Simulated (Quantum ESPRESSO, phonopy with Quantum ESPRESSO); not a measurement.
# CaF2 (Fm-3m): a volume series of phonon spectra, part 7 of 8

Which modes of CaF2 drive its thermal expansion?

Experimental results on record:
- heat capacity C_P per formula unit 68.7 J/mol/K near room temperature (given in “High-Throughput Prediction of Finite-Temperature Properties using the Quasi-Harmonic Approximation”, 2016, arXiv:1603.06924)

Quantum ESPRESSO 7.5; DFT LDA, scalar-relativistic, plane waves, GBRV ultrasoft pseudopotentials.

So far. Step 13 (Ground state at this cell, V/V0 0.985): The run ends at a pressure of 1.58 GPa. Step 14 (Zone-centre response): The Born charges sum to zero within 0.0087 e; the rest is removed before use. Acoustic frequencies in this log differ from zero by the error of the sum rule, which ph.x does not impose.

**15. A displaced supercell**

One atom (for the harmonic constants) or a pair of atoms (for the cubic ones) is moved by a few hundredths of an ångström; the forces on all atoms give a column of force constants. The threshold is tight because the forces are small.

System of this step: CaF2. It takes space group Imm2 (No. 44, orthorhombic). Conventional cell: a = 7.494 Å, b = 10.599 Å, c = 7.494 Å, α = 90.00°, β = 90.00°, γ = 90.00°. Nearest to Ca lie 8 F at 2.28 to 2.31 Å. Ca has 8 F at 2.29 Å nearest. Nearest to F lie 4 Ca at 2.28 to 2.29 Å. Farther neighbours and most contacts between anions are not listed.

Input file disp-00001.in:

```
&control
   calculation = 'scf'
   prefix = 'x'
   outdir = './tmp'
   pseudo_dir = './pseudo'
   tprnfor = .true.
   disk_io = 'none'
/
&system
   ibrav = 0
   nat = 24
   ntyp = 2
   ecutwfc = 45.0
   ecutrho = 270.0
   occupations = 'fixed'
   nbnd = 98
/
&electrons
   conv_thr = 1.0d-11
   mixing_beta = 0.7
   electron_maxstep = 100
/
ATOMIC_SPECIES
 Ca     40.0780  Ca.upf
 F      18.9984  F.upf
CELL_PARAMETERS angstrom
     0.000000000    5.299302647    5.299302647
     5.299302647    0.000000000    5.299302647
     5.299302647    5.299302647    0.000000000
ATOMIC_POSITIONS crystal
 Ca     0.002668679   0.000000000   0.000000000
 Ca     0.500000000   0.000000000   0.000000000
 Ca     0.000000000   0.500000000   0.000000000
 Ca     0.500000000   0.500000000   0.000000000
 Ca     0.000000000   0.000000000   0.500000000
 Ca     0.500000000   0.000000000   0.500000000
 Ca     0.000000000   0.500000000   0.500000000
 Ca     0.500000000   0.500000000   0.500000000
 F      0.125000000   0.125000000   0.125000000
 F      0.625000000   0.125000000   0.125000000
 F      0.125000000   0.625000000   0.125000000
 F      0.625000000   0.625000000   0.125000000
 F      0.125000000   0.125000000   0.625000000
 F      0.625000000   0.125000000   0.625000000
 F      0.125000000   0.625000000   0.625000000
 F      0.625000000   0.625000000   0.625000000
 F      0.375000000   0.375000000   0.375000000
 F      0.875000000   0.375000000   0.375000000
 F      0.375000000   0.875000000   0.375000000
 F      0.875000000   0.875000000   0.375000000
 F      0.375000000   0.375000000   0.875000000
 F      0.875000000   0.375000000   0.875000000
 F      0.375000000   0.875000000   0.875000000
 F      0.875000000   0.875000000   0.875000000
K_POINTS automatic
 3 3 3 0 0 0
```

The run is started by

```sh
OMP_NUM_THREADS=1 mpirun -n 4 pw.x -nk 4 -in disp-00001.in > disp-00001.out
```

Log:

```text
[banner, memory and clock lines left out]
Program PWSCF v.7.5

     Message from routine setup:
     using ibrav=0 with symmetry is DISCOURAGED, use correct ibrav instead

     G-vector sticks info

     bravais-lattice index     =            0
     lattice parameter (alat)  =      14.1623  a.u.
     unit-cell volume          =    2008.5505 (a.u.)^3
     number of atoms/cell      =           24
     number of atomic types    =            2
     number of electrons       =       192.00
[...]
atom    1 type  1   force =     0.00000000   -0.00525718   -0.00525718
     atom    2 type  1   force =    -0.00000000    0.00166796    0.00166796
     atom    3 type  1   force =     0.00090336   -0.00058733    0.00076441
[...]
atom   23 type  2   force =    -0.00040207    0.00073403    0.00073403
     atom   24 type  2   force =     0.00029793    0.00062954    0.00062954

     Total force =     0.008568     Total SCF correction =     0.000001
     Message from routine punch:
     Nothing written, as per user request (disk_io='none')
[key lines of the parts left out:]
!    total energy              =   -1380.75310961 Ry
convergence has been achieved in  14 iterations
```

Wall time 78 s (4 MPI ranks of Arm Neoverse V2, shared host).

**16. Lattice dynamics at this volume, V/V0 0.985**

This step: DFT LDA, scalar-relativistic, plane waves, GBRV ultrasoft pseudopotentials (phonopy with Quantum ESPRESSO 4.10.0 / 7.5).

Wall time 1.9 min (8 threads); 13 min of CPU time.

No mode is imaginary beyond numerical noise along the path. The highest zone-centre mode (no LO–TO term) moved by +2.5 % for a volume change of -1.5 %.

The time given is that of the 2 pw.x runs on displaced cells behind this step.

**17. Self-consistent run, V/V0 1.03**

A tight ground state at this cell gives the energy of this member; its pressure is the stress at this cutoff, which can carry an offset from the finite basis.

This step: DFT LDA, scalar-relativistic, plane waves, GBRV ultrasoft pseudopotentials (Quantum ESPRESSO 7.5).

System of this step: CaF2. Symmetry: Fm-3m, No. 225, cubic system. Conventional cell: a = 5.379 Å, b = 5.379 Å, c = 5.379 Å, α = 90.00°, β = 90.00°, γ = 90.00°. Ca has 8 F at 2.33 Å nearest. Nearest to F lie 4 Ca at 2.33 Å. Farther neighbours and most contacts between anions are not listed.

Input file scf.in:

```
&control
   calculation = 'scf'
   prefix = 'x'
   outdir = './tmp'
   pseudo_dir = './pseudo'
   tprnfor = .true.
   tstress = .true.
/
&system
   ibrav = 0
   nat = 3
   ntyp = 2
   ecutwfc = 45.0
   ecutrho = 270.0
   occupations = 'fixed'
   nbnd = 14
/
&electrons
   conv_thr = 1.0d-12
   mixing_beta = 0.7
   electron_maxstep = 100
/
ATOMIC_SPECIES
 Ca     40.0780  Ca.upf
 F      18.9984  F.upf
CELL_PARAMETERS angstrom
     0.000000000    2.689402012    2.689402012
     2.689402012    0.000000000    2.689402012
     2.689402012    2.689402012    0.000000000
ATOMIC_POSITIONS crystal
 Ca     0.000000000   0.000000000   0.000000000
 F      0.250000000   0.250000000   0.250000000
 F      0.750000000   0.750000000   0.750000000
K_POINTS automatic
 4 4 4 0 0 0
```

The run is started by

```sh
OMP_NUM_THREADS=1 mpirun -n 8 pw.x -nk 8 -in scf.in > scf.out
```

Log:

```text
[banner, memory and clock lines left out]
Program PWSCF v.7.5

     Message from routine setup:
     using ibrav=0 with symmetry is DISCOURAGED, use correct ibrav instead

     G-vector sticks info

     bravais-lattice index     =            0
     lattice parameter (alat)  =       7.1874  a.u.
     unit-cell volume          =     262.5390 (a.u.)^3
     number of atoms/cell      =            3
     number of atomic types    =            2
     number of electrons       =        24.00
[...]
atom    3 type  2   force =    -0.00000000    0.00000000   -0.00000000

     Total force =     0.000000     Total SCF correction =     0.000000

     Computing stress (Cartesian axis) and pressure

          total   stress  (Ry/bohr**3)                   (kbar)     P=      -28.15
[...]
0.00000000  -0.00019134   0.00000000            0.00      -28.15        0.00
   0.00000000   0.00000000  -0.00019134            0.00        0.00      -28.15

     XML data file, charge density, pseudopotentials, collected wavefunctions
[key lines of the parts left out:]
!    total energy              =    -172.59363792 Ry
convergence has been achieved in  11 iterations
```

Wall time 1.4 s (8 MPI ranks); 10 s of CPU time.

The run ends at a pressure of -2.81 GPa.

**18. Born charges and dielectric tensor**

In a polar crystal the Born charges and ε∞ give the long-range dipole term that a finite supercell misses. They are those of this k-mesh and were not tested on a denser one; where the gap is small they converge slowly, and the LO modes with them.

Input file ph.in:

```
phonons
&inputph
   prefix = 'x'
   outdir = './tmp'
   fildyn = 'x.dyn'
   tr2_ph = 1.0d-18
   epsil = .true.
/
0.000000000 0.000000000 0.000000000
```

scf.in is that of step 17.

The run is started by

```sh
OMP_NUM_THREADS=1 mpirun -n 8 ph.x -nk 8 -in ph.in > ph.out
```

Log:

```text
[banner, memory and clock lines left out]
Program PHONON v.7.5

     ./tmp/x.save/

     IMPORTANT: XC functional enforced from input :
     Exchange-correlation= PZ
                           (   1   1   0   0   0   0   0)
     Any further DFT definition will be discarded
     Please, verify this is what you really want

     G-vector sticks info

     Check: negative core charge=   -0.000002
     Reading collected, re-writing distributed wavefunctions in ./tmp/

     Number and degeneracy of irreps per q-point
       N         xq(1)         xq(2)         xq(3)   N irreps
[...]
freq (    1) =      -0.391168 [THz] =     -13.047960 [cm-1]
     freq (    2) =      -0.391168 [THz] =     -13.047960 [cm-1]
     freq (    3) =      -0.391168 [THz] =     -13.047960 [cm-1]
[...]
freq (    8) =       9.667537 [THz] =     322.474336 [cm-1]
     freq (    9) =       9.667537 [THz] =     322.474336 [cm-1]
 **************************************************************************

     Mode symmetry, O_h (m-3m)  point group:

     freq (   1-   3) =        -13.0  [cm-1]   --> T_1u G_15  G_4- I
     freq (   4-   6) =        257.2  [cm-1]   --> T_1u G_15  G_4- I
     freq (   7-   9) =        322.5  [cm-1]   --> T_2g G_25' G_5+ R
```

Wall time 17 s (8 MPI ranks); 2.3 min of CPU time.

ε∞:

```
2.34 0.00 0.00
0.00 2.34 0.00
0.00 0.00 2.34
```

The Born charges sum to zero within 0.0088 e; the rest is removed before use. Acoustic frequencies in this log differ from zero by the error of the sum rule, which ph.x does not impose.

**19. Forces on a displaced cell**

One atom (for the harmonic constants) or a pair of atoms (for the cubic ones) is moved by a few hundredths of an ångström; the forces on all atoms give a column of force constants. The threshold is tight because the forces are small.

System of this step: CaF2. It takes space group Imm2 (No. 44, orthorhombic). The conventional cell has a = 7.607 Å, b = 10.758 Å, c = 7.607 Å, α = 90.00°, β = 90.00°, γ = 90.00°. Ca has 8 F at 2.31 to 2.35 Å nearest. Ca has 8 F at 2.33 Å nearest. Nearest to Ca lie 8 F at 2.33 Å. Nearest to F lie 4 Ca at 2.31 to 2.33 Å. Farther neighbours and most contacts between anions are not listed.

Edit disp-00001.in of step 15 so:

```diff
@@ -26,7 +26,7 @@
 CELL_PARAMETERS angstrom
-     0.000000000    5.299302647    5.299302647
-     5.299302647    0.000000000    5.299302647
-     5.299302647    5.299302647    0.000000000
+     0.000000000    5.378804025    5.378804025
+     5.378804025    0.000000000    5.378804025
+     5.378804025    5.378804025    0.000000000
 ATOMIC_POSITIONS crystal
- Ca     0.002668679   0.000000000   0.000000000
+ Ca     0.002629234   0.000000000   0.000000000
  Ca     0.500000000   0.000000000   0.000000000
```

The run is started by

```sh
OMP_NUM_THREADS=1 mpirun -n 4 pw.x -nk 4 -in disp-00001.in > disp-00001.out
```

Log:

```text
[banner, memory and clock lines left out]
Program PWSCF v.7.5

     Message from routine setup:
     using ibrav=0 with symmetry is DISCOURAGED, use correct ibrav instead

     G-vector sticks info

     bravais-lattice index     =            0
     lattice parameter (alat)  =      14.3747  a.u.
     unit-cell volume          =    2100.3117 (a.u.)^3
     number of atoms/cell      =           24
     number of atomic types    =            2
     number of electrons       =       192.00
[...]
atom    1 type  1   force =     0.00000000   -0.00446028   -0.00446028
     atom    2 type  1   force =    -0.00000000    0.00158736    0.00158736
     atom    3 type  1   force =     0.00085845   -0.00056613    0.00072870
[...]
atom   23 type  2   force =    -0.00018415    0.00053423    0.00053423
     atom   24 type  2   force =     0.00009579    0.00044209    0.00044209

     Total force =     0.007389     Total SCF correction =     0.000002
     Message from routine punch:
     Nothing written, as per user request (disk_io='none')
[key lines of the parts left out:]
!    total energy              =   -1380.74903170 Ry
convergence has been achieved in  14 iterations
```

Wall time 82 s (4 MPI ranks); 5.5 min of CPU time.

**20. Phonons, V/V0 1.03**

This step: DFT LDA, scalar-relativistic, plane waves, GBRV ultrasoft pseudopotentials (phonopy with Quantum ESPRESSO 4.10.0 / 7.5).

Elapsed: 2 min, on 8 threads; 14 min of CPU time.

Phonopy, LO-TO term from ph.x's tensors. The phonon branches at the labelled points (cm⁻¹):

| point | branch 1 | branch 2 | branch 3 | branch 4 | branch 5 | branch 6 | branch 7 | branch 8 | branch 9 |
| --- | --- | --- | --- | --- | --- | --- | --- | --- | --- |
| Γ | 0 | 0 | 0 | 258 | 258 | 323 | 323 | 323 | 471 |
| halfway | 112 | 112 | 204 | 234 | 234 | 253 | 330 | 330 | 444 |
| X | 143 | 186 | 186 | 191 | 191 | 323 | 331 | 331 | 390 |
| halfway | 147 | 189 | 192 | 195 | 207 | 314 | 328 | 330 | 385 |
| U | 158 | 183 | 208 | 217 | 239 | 290 | 321 | 330 | 373 |
| jump to K | 158 | 183 | 208 | 217 | 239 | 290 | 321 | 330 | 373 |
| halfway | 124 | 129 | 194 | 234 | 279 | 283 | 298 | 331 | 419 |
| Γ | 0 | 0 | 0 | 258 | 258 | 323 | 323 | 323 | 471 |
| halfway | 103 | 103 | 166 | 261 | 261 | 308 | 308 | 314 | 432 |
| L | 144 | 144 | 254 | 278 | 278 | 281 | 281 | 336 | 348 |
| halfway | 166 | 188 | 203 | 234 | 273 | 285 | 291 | 349 | 354 |
| W | 163 | 175 | 203 | 254 | 254 | 279 | 279 | 357 | 361 |
| halfway | 151 | 182 | 197 | 212 | 216 | 305 | 317 | 339 | 381 |
| X | 143 | 186 | 186 | 191 | 191 | 323 | 331 | 331 | 390 |

The phonon branches as a text plot (rows in cm⁻¹):

```
    461 |*****                     ********
    442 |     **                 **        *
    422 |       ***             *           *
    403 |          **                        **
    383 |            ******   **               *             ****
    363 |                  ***                  *     *******
    344 |                  *****                 *******   ****
    324 |******************     ************    *            ****
    304 |  **      **  *** ***  *****       ****    **      ***
    285 |    *    *       *   ***              **************
    265 |**                ***** **************** ********
    245 |  *******        ****   ****           ****** ******
    226 |     ****       ********              *     **     *
    206 |     **  ***  ****                  **       *  *******
    187 |         *  ******     *                     ****  *****
    167 |    *     **     ****              *       *********
    147 |         ********    ** **             ******       ****
    128 |       **              *          * ***
    108 |  ** **                 ****       *
     88 |    *                   **      ***
     69 |                          **
     49 | ***                        *  ***
     29 | *                          *  *
     10 |*                            **
         Γ           X  U|K            Γ         L        W     X
```

No mode is imaginary beyond numerical noise along the path. The highest zone-centre mode (no LO–TO term) moved by -4.8 % for a volume change of +3.0 %.

The time given is that of the 2 pw.x runs on displaced cells behind this step.

**21. Ground state at this cell, V/V0 0.97**

A tight ground state at this cell gives the energy of this member; its pressure is the stress at this cutoff, which can carry an offset from the finite basis.

This step: DFT LDA, scalar-relativistic, plane waves, GBRV ultrasoft pseudopotentials (Quantum ESPRESSO 7.5).

System of this step: CaF2. Symmetry: Fm-3m, No. 225, cubic system. Conventional cell: a = 5.272 Å, b = 5.272 Å, c = 5.272 Å, α = 90.00°, β = 90.00°, γ = 90.00°. Nearest to Ca lie 8 F at 2.28 Å. Nearest to F lie 4 Ca at 2.28 Å. Farther neighbours and most contacts between anions are not listed.

Edit scf.in of step 18 so:

```diff
@@ -26,5 +26,5 @@
 CELL_PARAMETERS angstrom
-     0.000000000    2.689402012    2.689402012
-     2.689402012    0.000000000    2.689402012
-     2.689402012    2.689402012    0.000000000
+     0.000000000    2.636132459    2.636132459
+     2.636132459    0.000000000    2.636132459
+     2.636132459    2.636132459    0.000000000
 ATOMIC_POSITIONS crystal
```

The run is started by

```sh
OMP_NUM_THREADS=1 mpirun -n 8 pw.x -nk 8 -in scf.in > scf.out
```

Log:

```text
[banner, memory and clock lines left out]
Program PWSCF v.7.5

     Message from routine setup:
     using ibrav=0 with symmetry is DISCOURAGED, use correct ibrav instead

     G-vector sticks info

     bravais-lattice index     =            0
     lattice parameter (alat)  =       7.0450  a.u.
     unit-cell volume          =     247.2454 (a.u.)^3
     number of atoms/cell      =            3
     number of atomic types    =            2
     number of electrons       =        24.00
[...]
atom    3 type  2   force =     0.00000000    0.00000000    0.00000000

     Total force =     0.000000     Total SCF correction =     0.000000

     Computing stress (Cartesian axis) and pressure

          total   stress  (Ry/bohr**3)                   (kbar)     P=       33.06
[...]
0.00000000   0.00022476   0.00000000            0.00       33.06        0.00
  -0.00000000   0.00000000   0.00022476           -0.00        0.00       33.06

     XML data file, charge density, pseudopotentials, collected wavefunctions
[key lines of the parts left out:]
!    total energy              =    -172.59349971 Ry
convergence has been achieved in  12 iterations
```

It took 1.4 s on 8 MPI ranks.

The run ends at a pressure of 3.31 GPa.

**22. Born charges and dielectric tensor**

In a polar crystal the Born charges and ε∞ give the long-range dipole term that a finite supercell misses. They are those of this k-mesh and were not tested on a denser one; where the gap is small they converge slowly, and the LO modes with them.

ph.in is that of step 18.

scf.in is that of step 21.

The run is started by

```sh
OMP_NUM_THREADS=1 mpirun -n 8 ph.x -nk 8 -in ph.in > ph.out
```

Log:

```text
[banner, memory and clock lines left out]
Program PHONON v.7.5

     ./tmp/x.save/

     IMPORTANT: XC functional enforced from input :
     Exchange-correlation= PZ
                           (   1   1   0   0   0   0   0)
     Any further DFT definition will be discarded
     Please, verify this is what you really want

     G-vector sticks info

     Check: negative core charge=   -0.000002
     Reading collected, re-writing distributed wavefunctions in ./tmp/

     Number and degeneracy of irreps per q-point
       N         xq(1)         xq(2)         xq(3)   N irreps
[...]
freq (    1) =      -0.372576 [THz] =     -12.427797 [cm-1]
     freq (    2) =      -0.372576 [THz] =     -12.427797 [cm-1]
     freq (    3) =      -0.372576 [THz] =     -12.427797 [cm-1]
[...]
freq (    8) =      10.676429 [THz] =     356.127332 [cm-1]
     freq (    9) =      10.676429 [THz] =     356.127332 [cm-1]
 **************************************************************************

     Mode symmetry, O_h (m-3m)  point group:

     freq (   1-   3) =        -12.4  [cm-1]   --> T_1u G_15  G_4- I
     freq (   4-   6) =        300.4  [cm-1]   --> T_1u G_15  G_4- I
     freq (   7-   9) =        356.1  [cm-1]   --> T_2g G_25' G_5+ R
```

Wall time 17 s (8 MPI ranks).

The Born charges sum to zero within 0.0087 e; the rest is removed before use. Acoustic frequencies in this log differ from zero by the error of the sum rule, which ph.x does not impose.

**23. A displaced supercell**

One atom (for the harmonic constants) or a pair of atoms (for the cubic ones) is moved by a few hundredths of an ångström; the forces on all atoms give a column of force constants. The threshold is tight because the forces are small.

System of this step: CaF2. It takes space group Imm2 (No. 44, orthorhombic). Conventional cell: a = 7.456 Å, b = 10.545 Å, c = 7.456 Å, α = 90.00°, β = 90.00°, γ = 90.00°. Nearest to Ca lie 8 F at 2.27 to 2.30 Å. Ca has 8 F at 2.28 Å nearest. Nearest to Ca lie 8 F at 2.28 Å. Nearest to F lie 4 Ca at 2.27 to 2.28 Å. Farther neighbours and most contacts between anions are not listed.

Edit disp-00001.in of step 19 so:

```diff
@@ -26,7 +26,7 @@
 CELL_PARAMETERS angstrom
-     0.000000000    5.378804025    5.378804025
-     5.378804025    0.000000000    5.378804025
-     5.378804025    5.378804025    0.000000000
+     0.000000000    5.272264918    5.272264918
+     5.272264918    0.000000000    5.272264918
+     5.272264918    5.272264918    0.000000000
 ATOMIC_POSITIONS crystal
- Ca     0.002629234   0.000000000   0.000000000
+ Ca     0.002682364   0.000000000   0.000000000
  Ca     0.500000000   0.000000000   0.000000000
```

The run is started by

```sh
OMP_NUM_THREADS=1 mpirun -n 4 pw.x -nk 4 -in disp-00001.in > disp-00001.out
```

Log:

```text
[banner, memory and clock lines left out]
Program PWSCF v.7.5

     Message from routine setup:
     using ibrav=0 with symmetry is DISCOURAGED, use correct ibrav instead

     G-vector sticks info

     bravais-lattice index     =            0
     lattice parameter (alat)  =      14.0900  a.u.
     unit-cell volume          =    1977.9635 (a.u.)^3
     number of atoms/cell      =           24
     number of atomic types    =            2
     number of electrons       =       192.00
[...]
atom    1 type  1   force =     0.00000000   -0.00555295   -0.00555295
     atom    2 type  1   force =    -0.00000000    0.00169711    0.00169711
     atom    3 type  1   force =     0.00091968   -0.00059505    0.00077718
[...]
atom   23 type  2   force =    -0.00048521    0.00080984    0.00080984
     atom   24 type  2   force =     0.00037371    0.00069932    0.00069932

     Total force =     0.009016     Total SCF correction =     0.000000
     Message from routine punch:
     Nothing written, as per user request (disk_io='none')
[key lines of the parts left out:]
!    total energy              =   -1380.74792338 Ry
convergence has been achieved in  14 iterations
```

Run time: 80 s. Hardware: 4 MPI ranks; 5.4 min of CPU time.

**24. Phonons, V/V0 0.97**

This step: DFT LDA, scalar-relativistic, plane waves, GBRV ultrasoft pseudopotentials (phonopy with Quantum ESPRESSO 4.10.0 / 7.5).

The job ended after 1.9 min (8 threads; 13 min of CPU time).

No mode is imaginary beyond numerical noise along the path. The highest zone-centre mode (no LO–TO term) moved by +5.1 % for a volume change of -3.0 %.

The time given is that of the 2 pw.x runs on displaced cells behind this step.

[end of part 7 of 8]

[Logs are printed without paths, hosts, clocks, repeated set-up lines and the standing remarks that a program may print on its own settings, such as how far it seeks lower states.]

[Hosts, paths, dates, database ids (printed as entryN), source tags and the programs' standing remarks are cut or masked in the printed files.]

[A step with changed settings may run another functional than the one named; its input shows which.]

[Of the runs on displaced cells, only some may be shown.]
